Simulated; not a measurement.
## Collinear magnetic orders of CrPdO2

Wanted: the moments of CrPdO2 and the energy of each order that was tried.

Calculated with an electronic-structure code; PBE with U = 3.5 eV on Cr d; plane-wave spin-polarised DFT, collinear, PAW, self-consistent single point; PAW set soft_1.

**What experiment says.**

“Magnetic structure of the conductive triangular-lattice antiferromagnet PdCrO2” (2014, arxiv:1403.2804) reports for PdCrO2, delafossite, by single-crystal neutron diffraction, magnetic refinement (NaCl-flux-grown single crystal, zero field, 2 K): moment (ordered moment per Cr, 120-degree structure models (3) and (4)) 2.2 μB [model-dependent refined moment; no uncertainty given; coplanar and non-coplanar models …].

### 1. The structure

Symmetry: R-3m, No. 166, trigonal system. The conventional cell has a = 2.944 Å, b = 2.944 Å, c = 18.058 Å, α = 90.00°, β = 90.00°, γ = 120.00°. Cr has 6 O at 1.97 Å nearest. Nearest to Pd lie 2 O at 2.01 Å. O has 3 Cr at 1.97 Å and 1 Pd at 2.01 Å nearest. Farther neighbours and most contacts between anions are not listed.

As a file:

```cif
data_structure
_symmetry_space_group_name_H-M 'P 1'
_symmetry_Int_Tables_number 1
_cell_length_a 6.2548
_cell_length_b 6.2548
_cell_length_c 6.2548
_cell_angle_alpha 27.224
_cell_angle_beta 27.224
_cell_angle_gamma 27.224
_cell_volume 45.18
loop_
_atom_site_label
_atom_site_type_symbol
_atom_site_fract_x
_atom_site_fract_y
_atom_site_fract_z
_atom_site_occupancy
Cr1 Cr 0.50000 0.50000 0.50000 1
Pd2 Pd 0.00000 0.00000 0.00000 1
O3 O 0.88867 0.88867 0.88867 1
O4 O 0.11133 0.11133 0.11133 1
```

### 2. Order 1, typed as ferro +

The first start has every moment pointing the same way.

Input file input.yaml:

```yaml
crystal:
  lattice:
    - [1.4720562901, 0.8498920953, 6.0193976397]
    - [-1.4720562901, 0.8498920953, 6.0193976397]
    - [0.0, -1.6997841907, 6.0193976397]
  atoms:
    - { symbol: Cr, position: [0.5, 0.5, 0.5], spin: 3.0 }
    - { symbol: Pd, position: [0.0, 0.0, 0.0] }
    - { symbol: O, position: [0.88867409, 0.88867409, 0.88867409] }
    - { symbol: O, position: [0.11132591, 0.11132591, 0.11132591] }
magnetization:
  spin_polarized: true
kpoints:
  mp_grid: { grid: [10, 10, 10] }
hamiltonian:
  xc: pbe
  hubbard:
    sites: [{ species: Cr, l: d, u_eff: 3.5 }]
    projectors: ortho-atomic
  pseudopotentials: { kind: paw, paw: { folder: soft_1 } }
scf:
  occupations: { method: fermi_dirac, width: 0.05 }
checkpoint:
  write: ground.run
  compress: false
  write_wavefunctions: false
  write_every: 100000
```

Command:

```bash
dft run input.yaml --threads 4 --pin off --max-ram 8192MiB --backend cpu --events-out ev --progress --plain --runs-dir out
```

Numbers of over 12 decimals in the logs are rounded to 6 here.

What it wrote:

```text
basis.fft_grid_basis auto: the FFT boxes are laid along the combinations [[1, 0, -1], [0, 1, -1], [0, 0, 1]] of the cell's own vectors, 2.944, 2.944 and 6.255 Å long. The dense box has 20×20×45 points. Along the cell's own vectors, as sized, it would have 45×45×45, 5.06 times as many. Of the 12 symmetry operations that the crystal satisfies within crystal.symmetry.tolerance (time reversal apart; of a slab, those that [...]
Engine: dft, aarch64-unknown-linux-gnu
Pseudopotentials: kind: paw
Pseudopotential: Cr, paw, valence charge 14, recommended cutoff 420 eV (normal), soft_1/Cr.paw
Pseudopotential: Pd, paw, valence charge 18, recommended cutoff 420 eV (normal), soft_1/Pd.paw
Pseudopotential: O, paw, valence charge 6, recommended cutoff 420 eV (normal), soft_1/O.paw
Functional definition: PBE
  parameter kappa = 0.804
  parameter beta = 0.066725
  exchange = pbe_x(kappa = kappa, mu = beta*pi^2/3)
  correlation = pbe_c(beta = beta)
Crystal: 4 atoms, lattice volume = 45.185 Å³
Basis set: ecut = 420 eV, 885 PW (Γ), FFT grids on a1−a3, a2−a3, a3
Bands: 29, of which v1, the nominal top of the filled ones, is band 22 counted from 1 (21 counted from 0)
Symmetry: 12 space group operations
Space group: R-3m (ITA 166), of the structure as read, at distance tolerance 3.6e-5 Å
Magnetic group: BNS 166.97 (UNI 1327), of the structure as read, at distance tolerance 3.6e-5 Å
k-points: 116 of 1000
Non-local potential: Cr, projectors of the file, l = 0: 3, l = 1: 2, l = 2: 3, l = 3: 1
Non-local potential: Pd, projectors of the file, l = 0: 2, l = 1: 2, l = 2: 2, l = 3: 1
Non-local potential: O, projectors of the file, l = 0: 2, l = 1: 2, l = 2: 1
PAW form: soft (Blöchl's): semilocal exchange-correlation on the pseudo side does not see the compensation charge
PAW one-centre angular grid: Cr, 590 points (default); XC on 64 Gauss nodes
PAW one-centre angular grid: Pd, 590 points (default); XC on 64 Gauss nodes
PAW one-centre angular grid: O, 110 points (default); XC on 64 Gauss nodes
Initial density: superposition of atomic densities (chi_scale 0.1, normalization cell, long waves kept (reshape's long-wave potential 0.22 eV rms))
Starting moments: Σ|m| = 3 μB on 1 of 4 sites
Initial wavefunctions: pseudopotential atomic-orbital guess
Functional: x = pbe(κ = 0.804, μ = 0.219515), c = pbe(β = 0.066725)
SCF iter   1: F=—  HF=-11483.643079 eV  |F-HF|=—  |Δ(HF+E_count)|=         —  Δρ=8.46e-2 (↑8.46e-2 ↓6.40e-2)  dr2=1.46e1  dr2_m=3.78e-1  M=3.325 μB ∫|m|=3.829 μB  β_m=1.00  ethr=3.10e-3  ⟨swp⟩=5.5  Hψ=24581  notcnv=0
preconditioner: auto → Kerker (q_TF=auto, 2.716 Å⁻¹)  [metal: Δε(μ)=0.010 eV  Ē_g=10.653 eV  σ=0.050 eV  W_gap=0.05  n_scr=16 (ndim 8)  ℏωp=29.2 eV  f_vac=0.000  D(μ)=1.89/eV (n_scr^D=16)]
spin=Collinear: Kerker preconditioning applied to the charge; magnetization (m = ρ↑ − ρ↓) channel mixes plain (no charge-response kernel on spin).
SCF iter   2: F=—  HF=-11483.195766 eV  |F-HF|=—  |Δ(HF+E_count)|=   4.47e-1  Δρ=4.82e-2 (↑4.82e-2 ↓2.95e-2)  dr2=1.11e0  dr2_m=2.29e-1  M=2.870 μB ∫|m|=3.503 μB  β_m=0.30  ethr=3.10e-3  ⟨swp⟩=2.9  Hψ=14993  notcnv=0  defer=182
SCF iter   3: F=—  HF=-11483.481983 eV  |F-HF|=—  |Δ(HF+E_count)|=   2.86e-1  Δρ=3.21e-2 (↑3.21e-2 ↓2.00e-2)  dr2=4.29e-1  dr2_m=1.10e-1  M=2.869 μB ∫|m|=3.472 μB  β_m=0.30  ethr=2.52e-3  ⟨swp⟩=2.0  Hψ=9865  notcnv=0  defer=265
SCF iter   4: F=—  HF=-11483.645255 eV  |F-HF|=—  |Δ(HF+E_count)|=   1.63e-1  Δρ=1.29e-2 (↑1.29e-2 ↓1.20e-2)  dr2=5.15e-2  dr2_m=4.13e-2  M=2.869 μB ∫|m|=3.456 μB  β_m=1.00  ethr=9.76e-4  ⟨swp⟩=2.5  Hψ=11352  notcnv=0  defer=269
SCF iter   5: F=—  HF=-11483.767529 eV  |F-HF|=—  |Δ(HF+E_count)|=   1.22e-1  Δρ=8.46e-3 (↑8.46e-3 ↓2.97e-3)  dr2=4.52e-2  dr2_m=5.12e-3  M=2.854 μB ∫|m|=3.389 μB  β_m=0.30  ethr=1.17e-4  ⟨swp⟩=2.0  Hψ=14290  notcnv=0  defer=300
SCF iter   6: F=—  HF=-11483.820153 eV  |F-HF|=—  |Δ(HF+E_count)|=   5.26e-2  Δρ=4.82e-3 (↑4.82e-3 ↓2.41e-3)  dr2=9.78e-3  dr2_m=3.16e-3  M=2.857 μB ∫|m|=3.366 μB  β_m=0.30  ethr=1.03e-4  ⟨swp⟩=2.3  Hψ=9549  notcnv=0  defer=300
Mixer restart at iter 6: flushing history
spin-set hold released at iteration 6 (site moments contracting): the magnetisation degrees of freedom join the quasi-Newton model from the next iteration; the mixer history was flushed
SCF iter   7: F=—  HF=-11483.852627 eV  |F-HF|=—  |Δ(HF+E_count)|=   3.25e-2  Δρ=4.15e-3 (↑4.15e-3 ↓2.16e-3)  dr2=5.36e-3  dr2_m=3.06e-3  M=2.859 μB ∫|m|=3.342 μB  β_m=0.65  ethr=2.22e-5  ⟨swp⟩=1.6  Hψ=6868  notcnv=0  defer=300
SCF iter   8: F=—  HF=-11483.896881 eV  |F-HF|=—  |Δ(HF+E_count)|=   4.43e-2  Δρ=1.98e-3 (↑1.98e-3 ↓1.63e-3)  dr2=3.71e-4  dr2_m=1.27e-3  M=2.863 μB ∫|m|=3.247 μB  β_m=0.82  ethr=1.22e-5  ⟨swp⟩=2.0  Hψ=12571  notcnv=0  defer=300
SCF iter   9: F=—  HF=-11483.898062 eV  |F-HF|=—  |Δ(HF+E_count)|=   1.18e-3  Δρ=8.07e-4 (↑7.79e-4 ↓8.07e-4)  dr2=8.72e-4  dr2_m=3.64e-5  M=2.866 μB ∫|m|=3.218 μB  β_m=0.71  ethr=8.43e-7  ⟨swp⟩=2.0  Hψ=12810  notcnv=0  defer=300
SCF iter  10: F=—  HF=-11483.897917 eV  |F-HF|=—  |Δ(HF+E_count)|=   1.45e-4  Δρ=3.05e-4 (↑3.05e-4 ↓6.01e-5)  dr2=2.26e-5  dr2_m=1.15e-5  M=2.865 μB ∫|m|=3.215 μB  β_m=0.74  ethr=8.43e-7  ⟨swp⟩=2.0  Hψ=12296  notcnv=0  defer=300
SCF iter  11: F=—  HF=-11483.897918 eV  |F-HF|=—  |Δ(HF+E_count)|=   1.12e-6  Δρ=6.73e-5 (↑5.70e-5 ↓6.73e-5)  dr2=3.77e-6  dr2_m=8.35e-7  M=2.866 μB ∫|m|=3.213 μB  β_m=0.75  ethr=5.14e-8  ⟨swp⟩=2.0  Hψ=10286  notcnv=0  defer=300
SCF iter  12: F=—  HF=-11483.897918 eV  |F-HF|=—  |Δ(HF+E_count)|=   1.10e-7  Δρ=3.16e-5 (↑3.16e-5 ↓1.77e-5)  dr2=3.34e-7  dr2_m=1.38e-7  M=2.866 μB ∫|m|=3.213 μB  β_m=0.83  ethr=8.58e-9  ⟨swp⟩=2.3  Hψ=10108  notcnv=0  defer=300
SCF iter  13: F=—  HF=-11483.897918 eV  |F-HF|=—  |Δ(HF+E_count)|=   1.18e-7  Δρ=1.28e-5 (↑1.28e-5 ↓6.40e-6)  dr2=1.31e-7  dr2_m=1.56e-8  M=2.866 μB ∫|m|=3.212 μB  β_m=0.92  ethr=2.27e-10  ⟨swp⟩=2.3  Hψ=13017  notcnv=0
SCF iter  14: F=-11483.897918 eV  HF=-11483.897918 eV  |F-HF|=1.02e-8  |Δ(HF+E_count)|=   3.63e-9  Δρ=2.69e-6 (↑2.69e-6 ↓1.46e-6)  dr2=1.52e-8  dr2_m=5.31e-10  M=2.866 μB ∫|m|=3.212 μB  ethr=2.27e-10  ⟨swp⟩=2.0  Hψ=12664  notcnv=0
SCF 1 converged in 14 iterations: F = -11483.897918 eV  dr2 = 1.52e-8
  greatest PAW one-centre occupation: 1.000 electrons in one spin orbital (limit 2), on the Cr atom at site 0 (counted from 0), in its partial waves of l = 0
SCF converged after 14 iterations
Magnetization: 2.8659 μB (23.4329 up, 20.5671 down)
Absolute magnetization: 3.2128 μB (∫|ρ↑−ρ↓|, with the PAW one-centre terms)
Spin contamination: 0.1551 ħ² per cell (⟨S²⟩ above its minimum at these occupations)
Per-site moments (μB) at R_I (Å): [(2.445594, 0.813365), (-0.063052, 0.829267), (-0.034572, 0.813365), (-0.034572, 0.813365)]
Free energy (F): -11483.897918 eV
Harris-Foulkes:  -11483.897918 eV  (|F-HF|=1.02e-8)
Internal energy: -11483.888999 eV  (E = F + TS)
E sigma→0 (E₀):  -11483.893459 eV
Entropy (-TS):   -0.008919 eV (-2.230 meV/atom)
Fermi energy:    13.530688 eV
--- Per-component energies (eV) ---
  E_band       = -437.052932
  E_kinetic    = 1084.247820
  E_local      = -4204.663754  (includes V_loc(G=0)·N_el)
  E_nonlocal   = 523.246367
  E_hartree    = 1725.440862
  E_xc         = -395.256539
  E_vxc        = -502.238039  (∫ρ·V_xc dr)
  E_hubbard    = 1.958692  (on-site DFT+U / exact-exchange correction)
  E_vhub       = -3.786862  (the Hubbard potential's part of the band-sum identity)
  E_paw        = -5357.036437  (= ΣΔE_a)
  E_vpaw       = -784.740815  (= ΣTr[D̂ρ^β])
  E_aug_tail   = 0.002763  (compensation charges beyond the density's cutoff)
  E_ewald      = -4861.828773
  E_smearing   = -0.008919  (= −TS)
  E_closure    = -0.000000  (closes the sum)
  Σ components = -11483.897918   (vs F -11483.897918, Δ=0.00e0)
Occupation matrices written to <dir>
```

Elapsed: 6.6 s, on 4 threads of Arm Neoverse V1, shared host; peak memory 0.53 GiB.

Reading the cycles: dr2 is the Hartree energy of the density residual (eV), the measure of convergence; HF is the Harris–Foulkes estimate of the energy, which meets the free energy F at convergence.

Site moment by atom:

| atom | site moment (μB) |
| --- | --- |
| Cr1 | 2.45 |
| Pd2 | -0.06 |
| O3 | -0.03 |
| O4 | -0.03 |

The run ends ferromagnetic, with moments up to 2.45 μB.

### 3. Run 2 (antiferro q=(0,1/2,1/2) +−)

Wavevectors q are in fractions of the reciprocal vectors of the first cell as typed.

Opposed moments come next; the k mesh has the same density, so that energies compare.

To compare like with like, the orbital state of the lowest run so far is carried over.

This order needs a doubled cell of 8 atoms.

Input file input.yaml:

```yaml
crystal:
  lattice:
    - [1.4720562901, 0.8498920953, 6.0193976397]
    - [-2.9441125802, 1.6997841906, 12.0387952794]
    - [-1.4720562901, -0.8498920954, 12.0387952794]
  atoms:
    - { symbol: Cr, position: [0.5, 0.0, 0.5], spin: 3.0 }
    - { symbol: Cr, position: [0.5, 0.5, 0.5], spin: -3.0 }
    - { symbol: Pd, position: [0.0, 0.0, 0.0] }
    - { symbol: Pd, position: [0.0, 0.5, 0.0] }
    - { symbol: O, position: [0.88867409, 0.0, 0.88867409] }
    - { symbol: O, position: [0.88867409, 0.5, 0.88867409] }
    - { symbol: O, position: [0.11132591, 0.0, 0.11132591] }
    - { symbol: O, position: [0.11132591, 0.5, 0.11132591] }
magnetization:
  spin_polarized: true
kpoints:
  mp_grid: { grid: [10, 5, 10] }
hamiltonian:
  xc: pbe
  hubbard:
    occupation_matrices:
      a0_more:
        matrix:
          - [0.981, 0.0, 0.0, 0.0, 0.0]
          - [0.0, 0.5767, 0.0, 0.0, -0.2992]
          - [0.0, 0.0, 0.5767, -0.2992, 0.0]
          - [0.0, 0.0, -0.2992, 0.7594, 0.0]
          - [0.0, -0.2992, 0.0, 0.0, 0.7594]
      a0_less:
        matrix:
          - [0.0785, 0.0, 0.0, 0.0, 0.0]
          - [0.0, 0.1859, 0.0, 0.0, 0.0778]
          - [0.0, 0.0, 0.1859, 0.0778, 0.0]
          - [0.0, 0.0, 0.0778, 0.1495, 0.0]
          - [0.0, 0.0778, 0.0, 0.0, 0.1495]
    sites:
      - { site: 0, l: d, u_eff: 3.5, starting_ns: [{ spin: up, occupation_matrix: a0_more }, { spin: down, occupation_matrix: a0_less }] }
      - { site: 1, l: d, u_eff: 3.5, starting_ns: [{ spin: up, occupation_matrix: a0_less }, { spin: down, occupation_matrix: a0_more }] }
    projectors: ortho-atomic
  pseudopotentials: { kind: paw, paw: { folder: soft_1 } }
scf:
  occupations: { method: fermi_dirac, width: 0.05 }
  lower_state_search: "off"
checkpoint:
  write: ground.run
  compress: false
  write_wavefunctions: false
  write_every: 100000
```

What it wrote:

```text
[...]
Crystal: 8 atoms, lattice volume = 90.370 Å³
Basis set: ecut = 420 eV, 1759 PW (Γ), FFT grids on a1, a2−a3, −2a1+a3
Bands: 57, of which v1, the nominal top of the filled ones, is band 44 counted from 1 (43 counted from 0)
Symmetry: 4 space group operations
[...]
k-points: 156 of 500
[...]
Starting moments: Σ|m| = 6 μB on 2 of 8 sites
Starting magnetic order: antiferromagnet; a translation exchanges its spin sublattices: spin-degenerate at every k-point
[...]
SCF iter   1: F=—  HF=-22968.148051 eV  |F-HF|=—  |Δ(HF+E_count)|=         —  Δρ=6.09e-2 (↑6.09e-2 ↓6.09e-2)  dr2=1.12e1  dr2_m=6.02e-1  M=0.000 μB ∫|m|=6.425 μB  β_m=1.00  ethr=3.10e-3  ⟨swp⟩=5.4  Hψ=27854  notcnv=0  defer=77
[...]
SCF iter  15: F=-22967.796015 eV  HF=-22967.796015 eV  |F-HF|=1.69e-8  |Δ(HF+E_count)|=   1.34e-8  Δρ=2.98e-6 (↑2.98e-6 ↓2.98e-6)  dr2=2.22e-8  dr2_m=1.73e-9  M=0.000 μB ∫|m|=6.228 μB  ethr=1.14e-10  ⟨swp⟩=2.0  Hψ=16361  notcnv=0
SCF 1 converged in 15 iterations: F = -22967.796015 eV  dr2 = 2.22e-8
[...]
SCF converged after 15 iterations
Magnetization: 0.0000 μB (44.0000 up, 44.0000 down)
Absolute magnetization: 6.2540 μB (∫|ρ↑−ρ↓|, with the PAW one-centre terms)
[...]
Per-site moments (μB) at R_I (Å): [(2.413783, 0.813365), (-2.413783, 0.813365), (-0.0048535, 0.829267), (0.0048535, 0.829267), (0.0081542, 0.813365), (-0.0081542, 0.813365), (0.0081542, 0.813365), (-0.0081542, 0.813365)]
Free energy (F): -22967.796015 eV
[...]
Internal energy: -22967.772653 eV  (E = F + TS)
E sigma→0 (E₀):  -22967.784334 eV
Entropy (-TS):   -0.023362 eV (-2.920 meV/atom)
Fermi energy:    13.538460 eV
[...]
--- Specified on-site occupations, and those of the state reported ---
  electrons in the specified blocks: 8.8050 specified, 8.7999 found
  site 1 (l=d) ↓: largest change of an orbital's occupation 0.0180; electrons 3.6532 specified, 3.6338 found; spectral distance 0.0129
  site 0 (l=d) ↑: largest change of an orbital's occupation 0.0180; electrons 3.6532 specified, 3.6338 found; spectral distance 0.0129
[...]
Occupation matrices written to <dir>
```

It took 19 s on 4 threads; peak memory 1.3 GiB; 75 s of CPU time.

Site moment by atom:

| atom | site moment (μB) |
| --- | --- |
| Cr1 | 2.41 |
| Cr2 | -2.41 |
| Pd3 | 0.00 |
| Pd4 | 0.00 |
| O5 | 0.01 |
| O6 | -0.01 |
| O7 | 0.01 |
| O8 | -0.01 |

The run ends antiferromagnetic, with moments up to 2.41 μB.

### 4. Run 3 (antiferro q=(0,0,1/2) +−)

A self-consistent run from these starting moments shows which magnetic state they lead to.

To compare like with like, the orbital state of the lowest run so far is carried over.

This order needs a doubled cell of 8 atoms.

This run holds the same structure in another cell (b 12.510 → 6.255 Å, c 12.158 → 12.510 Å, α 13.6 → 27.2°, β 23.8 → 27.2°).

Input file input.yaml:

```yaml
crystal:
  lattice:
    - [1.4720562901, 0.8498920953, 6.0193976397]
    - [-1.4720562901, 0.8498920953, 6.0193976397]
    - [0.0, -3.3995683814, 12.0387952794]
  atoms:
    - { symbol: Cr, position: [0.5, 0.5, 0.25], spin: 3.0 }
    - { symbol: Cr, position: [0.5, 0.5, 0.75], spin: -3.0 }
    - { symbol: Pd, position: [0.0, 0.0, 0.0] }
    - { symbol: Pd, position: [0.0, 0.0, 0.5] }
    - { symbol: O, position: [0.88867409, 0.88867409, 0.444337045] }
    - { symbol: O, position: [0.88867409, 0.88867409, 0.944337045] }
    - { symbol: O, position: [0.11132591, 0.11132591, 0.055662955] }
    - { symbol: O, position: [0.11132591, 0.11132591, 0.555662955] }
magnetization:
  spin_polarized: true
kpoints:
  mp_grid: { grid: [10, 10, 5] }
hamiltonian:
  xc: pbe
  hubbard:
    occupation_matrices:
      a0_more:
        matrix:
          - [0.9788, 0.003, 0.0017, 0.002, 0.0034]
          - [0.003, 0.5781, 0.0009, 0.0025, -0.3015]
          - [0.0017, 0.0009, 0.5771, -0.3044, 0.0025]
          - [0.002, 0.0025, -0.3044, 0.7469, 0.0053]
          - [0.0034, -0.3015, 0.0025, 0.0053, 0.7529]
      a0_less:
        matrix:
          - [0.0819, -0.0002, -0.0001, 0.0011, 0.0019]
          - [-0.0002, 0.1918, -0.0022, -0.0012, 0.0803]
          - [-0.0001, -0.0022, 0.1944, 0.0818, -0.0012]
          - [0.0011, -0.0012, 0.0818, 0.1492, -0.0003]
          - [0.0019, 0.0803, -0.0012, -0.0003, 0.1488]
    sites:
      - { site: 0, l: d, u_eff: 3.5, starting_ns: [{ spin: up, occupation_matrix: a0_more }, { spin: down, occupation_matrix: a0_less }] }
      - { site: 1, l: d, u_eff: 3.5, starting_ns: [{ spin: up, occupation_matrix: a0_less }, { spin: down, occupation_matrix: a0_more }] }
    projectors: ortho-atomic
  pseudopotentials: { kind: paw, paw: { folder: soft_1 } }
scf:
  occupations: { method: fermi_dirac, width: 0.05 }
  lower_state_search: "off"
checkpoint:
  write: ground.run
  compress: false
  write_wavefunctions: false
  write_every: 100000
```

What it wrote:

```text
Warning: crystal.symmetry: narrowed to the stabiliser of the occupation matrices — unitary ops 4 → 2, anti-unitary 4 → 2; lowered by the specified shells (site 0, l: d), (site 1, l: d); largest admitted image defect 4.4e-16, smallest excluded 1.1e-2 — at a splitting's scale: the group the occupation matrices' own texture admits
[...]
Crystal: 8 atoms, lattice volume = 90.370 Å³
[...]
Free energy (F): -22967.799713 eV
[...]
Internal energy: -22967.776325 eV  (E = F + TS)
E sigma→0 (E₀):  -22967.788019 eV
Entropy (-TS):   -0.023388 eV (-2.924 meV/atom)
Fermi energy:    13.541245 eV
[...]
--- Specified on-site occupations, and those of the state reported ---
  electrons in the specified blocks: 8.7998 specified, 8.8005 found
[...]
Occupation matrices written to <dir>
[key lines of the parts left out:]
SCF converged after 15 iterations
Magnetization: 0.0000 μB (44.0000 up, 44.0000 down)
```

It took 28 s on 4 threads; peak memory 1.9 GiB.

Site moment by atom:

| atom | site moment (μB) |
| --- | --- |
| Cr1 | 2.41 |
| Cr2 | -2.41 |
| Pd3 | 0.00 |
| Pd4 | 0.00 |
| O5 | -0.01 |
| O6 | 0.01 |
| O7 | -0.01 |
| O8 | 0.01 |

The run ends antiferromagnetic, with moments up to 2.41 μB, 0.485 meV an atom below the first run in free energy.

(Continued in part 2 of 2.)

[Logs and program files are shortened in this print: banners, set-up blocks, solver, clock and traceback lines can be left out without a mark of their own.]

[Logs are printed without paths, hosts, clocks, repeated set-up lines and the standing remarks that a program may print on its own settings, such as how far it seeks lower states.]

[Hosts, paths, dates, database ids (printed as entryN), source tags and the programs' standing remarks are cut or masked in the printed files.]

[Where a cell is said to come from a database of computed structures, the database is the Materials Project.]
